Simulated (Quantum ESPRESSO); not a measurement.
# ZnSe (Stilleite): electronic free energy of the static lattice less the lowest against volume, fitted and tested on a withheld row

System: ZnSe (Stilleite), 1 Zn and 1 Se in the cell, space group F-43m. From the study “ZnSe (Stilleite): a mode Grüneisen parameter, worked out”.

Method: DFT LDA, scalar-relativistic, plane waves, PseudoDojo norm-conserving pseudopotentials (Quantum ESPRESSO 7.5). Settings shared by all rows: cutoff 95 Ry, 8×8×8 k-mesh, fixed occupations, SCF threshold 1.00e-12 Ry.

Each row is one run; the cell is scaled evenly and the fractional positions agree within 0.0002.

Results; the value marked ? is withheld (times on 4 MPI ranks of Arm Neoverse V1, shared host):

| volume (Å³/atom) | electronic free energy of the static lattice less the lowest (meV/atom) | time |
| --- | --- | --- |
| 20.268 | 19.95 | 14 s |
| 20.915 | ? | 14 s |
| 21.562 | 0.00 | 16 s |
| 22.209 | 4.19 | 16 s |
| 22.856 | 15.93 | 17 s |

**Question.** Fit the rows given and predict the electronic free energy of the static lattice less the lowest at volume = 20.915 Å³/atom.

**Law.** Energy against volume follows the Birch–Murnaghan form, which is a polynomial in the Eulerian strain: second order (which fixes B′ at 4), a parabola in t = (V/21.562)^(−2/3) − 1. In symbols, E = c0 + c1 t + c2 t², with electronic free energy of the static lattice less the lowest in meV/atom.

**Fit.** Least squares on 4 rows gives c0 = 0.02733, c1 = 5.3164 and c2 = 11099.9.

| volume (Å³/atom) | t | computed | fit | computed − fit |
| --- | --- | --- | --- | --- |
| 20.268 | 0.042122 | 19.95 | 19.946 | 0.004 |
| 21.562 | 0 | 0.00 | 0.027 | -0.027 |
| 22.209 | -0.019517 | 4.19 | 4.152 | 0.038 |
| 22.856 | -0.038109 | 15.93 | 15.945 | -0.015 |

The slope vanishes at t = -2.39e-4, so the minimum lies at V = 21.562 × (1 + t)^(−3/2) = 21.57 Å³/atom. There B = V d²E/dV² = (4/9)(1 + t)² (d²E/dt²) / V = 73.3 GPa.

**Prediction.** At volume = 20.915 Å³/atom, t = 0.020518, so the law predicts 4.809 meV/atom. The computed value is 4.73 meV/atom, 0.079 below the prediction. The row lies between fitted rows, so this is an interpolation.

[Hosts, paths, dates, database ids (printed as entryN), source tags and the programs' standing remarks are cut or masked in the printed files.]
